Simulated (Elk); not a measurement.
**RbMnF3: moments or none**

Aim: find out whether RbMnF3 carries moments when they start parallel, and what they gain.

Calculated with Elk 11.2.3 (patched build); PBE with U = 4.00 eV on Mn d; all-electron APW+lo, Dirac cores, scalar-relativistic bands.

## (1) The starting structure

The structure is cubic, space group Pm-3m (No. 221). The conventional cell has a = 4.232 Å, b = 4.232 Å, c = 4.232 Å, α = 90.00°, β = 90.00°, γ = 90.00°. Nearest to Rb lie 12 F at 2.99 Å. Nearest to Mn lie 6 F at 2.12 Å. Nearest to F lie 2 Mn at 2.12 Å and 4 Rb at 2.99 Å. Farther neighbours and most contacts between anions are not listed.

The cell comes from a database of computed structures and need not be the stable phase.

## (2) Order 1, typed as ferro +

The parallel start comes first: it fits the smallest cell, keeps the most symmetry and shows whether parallel moments form. A Hubbard U of customary size acts on the open shell; it was not fitted to this crystal.

The last three numbers of an atom's line are a seed field in its sphere. It points against the wanted moment and shrinks by the factor reducebf each loop.

File elk.in:

```
tasks
  0

xctype
  20

rgkmax
  7.0

nempty
  12

swidth
  0.001837

reducebf
  0.6

epsengy
  1e-05

maxscl
  100

lmaxi
  3

lmaxo
  10

lmaxapw
  10

spinpol
  .true.

sppath
  './'

avec
  7.99821317471 0.00000000000 0.00000000000
  0.00000000000 7.99821317471 0.00000000000
  0.00000000000 0.00000000000 7.99821317471

atoms
  3
  'Rb.in'
  1
  0.0000000000 0.0000000000 0.0000000000   0.000000 0.000000 0.000000
  'Mn.in'
  1
  0.5000000000 0.5000000000 0.5000000000   0.000000 0.000000 -0.450000
  'F.in'
  3
  0.5000000000 0.0000000000 0.5000000000   0.000000 0.000000 0.000000
  0.5000000000 0.5000000000 0.0000000000   0.000000 0.000000 0.000000
  0.0000000000 0.5000000000 0.5000000000   0.000000 0.000000 0.000000

ngridk
  6 6 6

dft+u
  1 1
  2 2 0.146997 0.000000
```

Run with:

```
> OMP_NUM_THREADS=4 elk
```

Numbers of over 12 decimals in the logs are rounded to 6 here.

The log of the run:

```text
┌─────────────────────────┐
│ Elk code version 11.2.3 │
└─────────────────────────┘

All units are atomic (Hartree, Bohr, etc.)

┌─────────────────────────────────────────────────┐
│ Ground-state run starting from atomic densities │
└─────────────────────────────────────────────────┘

Lattice vectors :
   7.998213175       0.000000000       0.000000000
   0.000000000       7.998213175       0.000000000
   0.000000000       0.000000000       7.998213175

Reciprocal lattice vectors :
  0.7855736237       0.000000000       0.000000000
   0.000000000      0.7855736237       0.000000000
   0.000000000       0.000000000      0.7855736237

Unit cell volume      :    511.6570062
Brillouin zone volume :   0.4847978440

Muffin-tin inner radius fraction :   0.1000000000E-01

Nuclei treated as point charges

Species : 1 (Rb)
 parameters loaded from : Rb.in
 name : rubidium
 nuclear charge    :   -37.00000000
 electronic charge :    37.00000000
 atomic mass :    155798.2686
 muffin-tin radius :    2.600000000
 number of radial points in muffin-tin :   1193
 inner part over the whole radius :   0.9947532429E-02
 number on inner part of muffin-tin    :    847
 approximate nuclear radius :   0.7999050501E-04
 number of mesh points to nuclear radius :    413
 atomic positions (lattice), magnetic fields (Cartesian) :
  1 :   0.00000000  0.00000000  0.00000000    0.00000000  0.00000000  0.00000000

Species : 2 (Mn)
 parameters loaded from : Mn.in
 name : manganese
 nuclear charge    :   -25.00000000
 electronic charge :    25.00000000
 atomic mass :    100145.9370
 muffin-tin radius :    2.154058139
 number of radial points in muffin-tin :    993
 inner part over the whole radius :   0.9960543179E-02
 number on inner part of muffin-tin    :    698
 approximate nuclear radius :   0.7074591925E-04
 number of mesh points to nuclear radius :    332
 atomic positions (lattice), magnetic fields (Cartesian) :
  1 :   0.50000000  0.50000000  0.50000000    0.00000000  0.00000000 -0.45000000

Species : 3 (F)
 parameters loaded from : F.in
 name : fluorine
 nuclear charge    :   -9.000000000
 electronic charge :    9.000000000
 atomic mass :    34631.97045
 muffin-tin radius :    1.795048449
 number of radial points in muffin-tin :    593
 inner part over the whole radius :   0.9785268453E-02
 number on inner part of muffin-tin    :    408
 approximate nuclear radius :   0.5278478738E-04
 number of mesh points to nuclear radius :    176
 atomic positions (lattice), magnetic fields (Cartesian) :
  1 :   0.50000000  0.00000000  0.50000000    0.00000000  0.00000000  0.00000000
  2 :   0.50000000  0.50000000  0.00000000    0.00000000  0.00000000  0.00000000
  3 :   0.00000000  0.50000000  0.50000000    0.00000000  0.00000000  0.00000000

Total number of atoms per unit cell :    5
Total muffin-tin volume :    188.1720469
 ratio of muffin-tin to unit cell volume :   0.3677699017

Spin treatment :
 spin-polarised
 global magnetic field (Cartesian) :    0.000000000       0.000000000       0.000000000
 collinear magnetisation in z-direction

Number of Bravais lattice symmetries :   48
Number of crystal symmetries         :   48
Crystal has inversion symmetry
Real symmetric eigensolver will be used

k-point grid :      6     6     6
k-point offset :    0.000000000       0.000000000       0.000000000
k-point set is reduced with full crystal symmetry group
Total number of k-points :       20

Muffin-tin radius times maximum |G+k| :    7.000000000
 using average radius
Maximum |G+k| for APW functions       :    3.451947685
Maximum (1/2)|G+k|²                   :    5.957971411
Maximum |G| for potential and density :    12.00000000
Constant for pseudocharge density :    8
 order of it for each species :   15  15  15
 order of it for pair densities of each species (exact exchange by exxq0 0: 19) :   15  11   6
Radial integration step length :    1

G-vector grid sizes :     32    32    32
Number of G-vectors :    14939

Maximum angular momentum used for
 APW functions            :   10
 outer part of muffin-tin :   10
 inner part of muffin-tin :    3

Total nuclear charge    :   -89.00000000
Total core charge       :    44.00000000
Total valence charge    :    45.00000000
Total excess charge     :    0.000000000
Total electronic charge :    89.00000000

Effective Wigner radius, rₛ :    1.111305430

Number of empty states         :     60
Total number of valence states :    166
Total number of core states    :     44

Third-order local-orbitals added for an l without core states : T
Total number of local-orbitals :     64

Exchange-correlation functional :     20     0     0
 Perdew-Burke-Ernzerhof, Phys. Rev. Lett. 77, 3865 (1996)
 gradient requirement :    1
 generalised gradient approximation (GGA)

DFT+U calculation
 fully localised limit (FLL)
 see Phys. Rev. B 52, R5467 (1995)
 species : 2 (Mn), l = 2, U =   0.14699700, J =   0.00000000

Smearing type :    3
 Fermi-Dirac
Smearing width :   0.1837000000E-02
Effective electronic temperature (K) :    580.0787206

Mixing type :    3
 Broyden mixing, J. Phys. A: Math. Gen. 17, L317 (1984)

Kohn-Sham potential initialised from atomic data

┌──────────────────────────────┐
│ Self-consistent loop started │
└──────────────────────────────┘

┌─────────────────┐
│ Loop number : 1 │
└─────────────────┘

Energies :
 Fermi                       :     0.33673333597473E-01
 sum of occupied eigenvalues :     -2584.6180854997
 electron kinetic            :      4543.0706468473
 core electron kinetic       :      4306.5237001988
 Coulomb                     :     -8798.5409030703
 Coulomb potential           :     -6873.9813814489
 nuclear-nuclear             :     -588.07560592051
 electron-nuclear            :     -9560.7259624811
 Hartree                     :      1350.2606653313
 Madelung                    :     -5361.5502123458
 xc potential                :     -253.48410181647
 xc effective B-field        :    -0.402637
 external B-field            :      0.000000
 exchange                    :     -181.30231389981
 correlation                 :     -3.857840
 DFT+U                       :     0.310577
 electron entropic           :    -0.15288170033774E-03
 total energy                :     -4440.3199851291
 (external B-field energy excluded from total)

Density of states at Fermi energy :    10.61306228
 (states/Hartree/unit cell)

Estimated indirect band gap :   0.7421551109E-02
 from k-point 19 to k-point 1
Estimated direct band gap   :   0.2187222173E-01
 at k-point 10

Charges :
 core                        :    44.00000000
 valence                     :    45.00000000
 interstitial                :    4.126745704
 muffin-tins (core leakage)
  species : 1 (Rb)
[...]
atom 2                    :   0.7570070199E-01
   atom 3                    :   0.7570070199E-01
 total in muffin-tins        :    4.673007833
 total moment                :    4.978762271

┌─────────────────┐
│ Loop number : 2 │
└─────────────────┘

Energies :
 Fermi                       :     0.18366996444788E-01
 sum of occupied eigenvalues :     -2584.7704062036
 electron kinetic            :      4538.1795236461
 core electron kinetic       :      4303.8087260594
 Coulomb                     :     -8798.9403627934
 Coulomb potential           :     -6873.6512424245
 nuclear-nuclear             :     -588.07560592051
 electron-nuclear            :     -9561.8578032755
 Hartree                     :      1350.9930464026
 Madelung                    :     -5362.1147415811
 xc potential                :     -249.01033587993
 xc effective B-field        :    -0.421944
 external B-field            :      0.000000
 exchange                    :     -181.36817513770
 correlation                 :     -3.857204
 DFT+U                       :     0.318274
 electron entropic           :    -0.40031614822508E-11
 total energy                :     -4445.6679447684
 (external B-field energy excluded from total)

Density of states at Fermi energy :   0.5461642444E-07
 (states/Hartree/unit cell)

Estimated indirect band gap :   0.1046306639
 from k-point 19 to k-point 1
Estimated direct band gap   :   0.1319517693
 at k-point 10

Charges :
 core                        :    44.00000000
 valence                     :    45.00000000
 interstitial                :    4.092189039
 muffin-tins (core leakage)
  species : 1 (Rb)
   atom 1                    :    35.31114694     (  0.9352048140E-04)
  species : 2 (Mn)
   atom 1                    :    22.99545700     ( -0.2184221408E-06)
  species : 3 (F)
   atom 1                    :    8.867069007     ( -0.2864496444E-06)
   atom 2                    :    8.867069007     ( -0.2864496444E-06)
   atom 3                    :    8.867069007     ( -0.2864496444E-06)
 total in muffin-tins        :    84.90781096
 total calculated charge     :    88.99991312
 total charge                :    89.00000000
 error                       :   0.8688239929E-04

Moments :
 interstitial                :   0.2772218021
 muffin-tins
  species : 1 (Rb)
   atom 1                    :   0.1908570238E-02
  species : 2 (Mn)
   atom 1                    :    4.544820378
  species : 3 (F)
   atom 1                    :   0.5868304165E-01
   atom 2                    :   0.5868304165E-01
   atom 3                    :   0.5868304165E-01
 total in muffin-tins        :    4.722778074
 total moment                :    4.999999876

RMS change in Kohn-Sham potential (target) :    2.194170886     (  0.1000000000E-05)
Absolute change in total energy (target)   :    5.347959639     (  0.1000000000E-04)

[... loops 3 to 17 left out ...]

┌──────────────────┐
│ Loop number : 18 │
└──────────────────┘

Energies :
 Fermi                       :     0.155846
 sum of occupied eigenvalues :     -2572.7090062760
 electron kinetic            :      4538.9392308807
 core electron kinetic       :      4305.9652581750
 Coulomb                     :     -8794.5927002360
 Coulomb potential           :     -6871.8892871508
 nuclear-nuclear             :     -588.07560592051
 electron-nuclear            :     -9554.7368471310
 Hartree                     :      1348.2197528155
 Madelung                    :     -5358.6480566607
 xc potential                :     -239.33656104717
 xc effective B-field        :    -0.422387
 external B-field            :      0.000000
 exchange                    :     -180.79454731719
 correlation                 :     -3.856335
 DFT+U                       :     0.320500
 electron entropic           :    -0.39769055778140E-11
 total energy                :     -4439.9838515562
 (external B-field energy excluded from total)

Density of states at Fermi energy :   0.5462420506E-07
 (states/Hartree/unit cell)

Estimated indirect band gap :   0.1005420349
 from k-point 19 to k-point 1
Estimated direct band gap   :   0.1821084024
 at k-point 10

Charges :
 core                        :    44.00000000
 valence                     :    45.00000000
 interstitial                :    4.442102272
 muffin-tins (core leakage)
  species : 1 (Rb)
   atom 1                    :    35.42595086     (  0.9314570239E-04)
  species : 2 (Mn)
   atom 1                    :    23.06453485     ( -0.2184203236E-06)
  species : 3 (F)
   atom 1                    :    8.689137341     ( -0.2864315984E-06)
   atom 2                    :    8.689137341     ( -0.2864315984E-06)
   atom 3                    :    8.689137341     ( -0.2864315984E-06)
 total in muffin-tins        :    84.55789773
 total calculated charge     :    88.99991259
 total charge                :    89.00000000
 error                       :   0.8740974597E-04

Moments :
 interstitial                :   0.2776829330
 muffin-tins
  species : 1 (Rb)
   atom 1                    :   0.4722725925E-03
  species : 2 (Mn)
   atom 1                    :    4.566277739
  species : 3 (F)
   atom 1                    :   0.5185557639E-01
   atom 2                    :   0.5185557639E-01
   atom 3                    :   0.5185557639E-01
 total in muffin-tins        :    4.722316740
 total moment                :    4.999999673

RMS change in Kohn-Sham potential (target) :   0.1221041273E-06 (  0.1000000000E-05)
Absolute change in total energy (target)   :   0.9588588910E-05 (  0.1000000000E-04)

Convergence targets achieved

┌──────────────────┐
│ Loop number : 19 │
└──────────────────┘

Energies :
 Fermi                       :     0.155846
 sum of occupied eigenvalues :     -2572.7090036369
 electron kinetic            :      4538.9392282998
 core electron kinetic       :      4305.9652581420
 Coulomb                     :     -8794.5926969574
 Coulomb potential           :     -6871.8892861461
 nuclear-nuclear             :     -588.07560592051
 electron-nuclear            :     -9554.7368415675
 Hartree                     :      1348.2197505306
 Madelung                    :     -5358.6480538843
 xc potential                :     -239.33655839695
 xc effective B-field        :    -0.422387
 external B-field            :      0.000000
 exchange                    :     -180.79454703365
 correlation                 :     -3.856335
 DFT+U                       :     0.320500
 electron entropic           :    -0.39769040467038E-11
 total energy                :     -4439.9838505838
 (external B-field energy excluded from total)

Density of states at Fermi energy :   0.5462419387E-07
 (states/Hartree/unit cell)

Estimated indirect band gap :   0.1005419708
 from k-point 19 to k-point 1
Estimated direct band gap   :   0.1821081765
 at k-point 10

Charges :
 core                        :    44.00000000
 valence                     :    45.00000000
 interstitial                :    4.442102363
 muffin-tins (core leakage)
  species : 1 (Rb)
   atom 1                    :    35.42595088     (  0.9314570639E-04)
  species : 2 (Mn)
   atom 1                    :    23.06453485     ( -0.2184207535E-06)
  species : 3 (F)
   atom 1                    :    8.689137300     ( -0.2864313249E-06)
   atom 2                    :    8.689137300     ( -0.2864313249E-06)
   atom 3                    :    8.689137300     ( -0.2864313249E-06)
 total in muffin-tins        :    84.55789764
 total calculated charge     :    88.99991259
 total charge                :    89.00000000
 error                       :   0.8740975065E-04

Moments :
 interstitial                :   0.2776826831
 muffin-tins
  species : 1 (Rb)
   atom 1                    :   0.4722504788E-03
  species : 2 (Mn)
   atom 1                    :    4.566277500
  species : 3 (F)
   atom 1                    :   0.5185574661E-01
   atom 2                    :   0.5185574661E-01
   atom 3                    :   0.5185574661E-01
 total in muffin-tins        :    4.722316990
 total moment                :    4.999999673

┌──────────────────────────────┐
│ Self-consistent loop stopped │
└──────────────────────────────┘

Wrote STATE.OUT
```

Run time: 5.3 min. Hardware: 4 threads of Arm Neoverse V1, shared host; peak memory 0.66 GiB.

Spin moment in the muffin-tin sphere by atom:

```csv
atom,spin moment in the muffin-tin sphere (μB)
Rb1,0.00
Mn2,4.57
F3,0.05
F4,0.05
F5,0.05
```

Numbers from this step:

* density of states at the Fermi level: 2.01e-9 states/eV/cell
* moment between the spheres: 0.2777 μB
* magnetization: 5 μB
* final state: ferromagnetic

After 19 cycles the largest moment stands at 4.57 μB.

(Continued in part 2 of 2.)

[Logs and program files are shortened in this print: banners, set-up blocks, solver, clock and traceback lines can be left out without a mark of their own.]

[Logs are printed without paths, hosts, clocks, repeated set-up lines and the standing remarks that a program may print on its own settings, such as how far it seeks lower states.]

[Hosts, paths, dates, database ids (printed as entryN), source tags and the programs' standing remarks are cut or masked in the printed files.]

[Where a cell is said to come from a database of computed structures, the database is the Materials Project.]
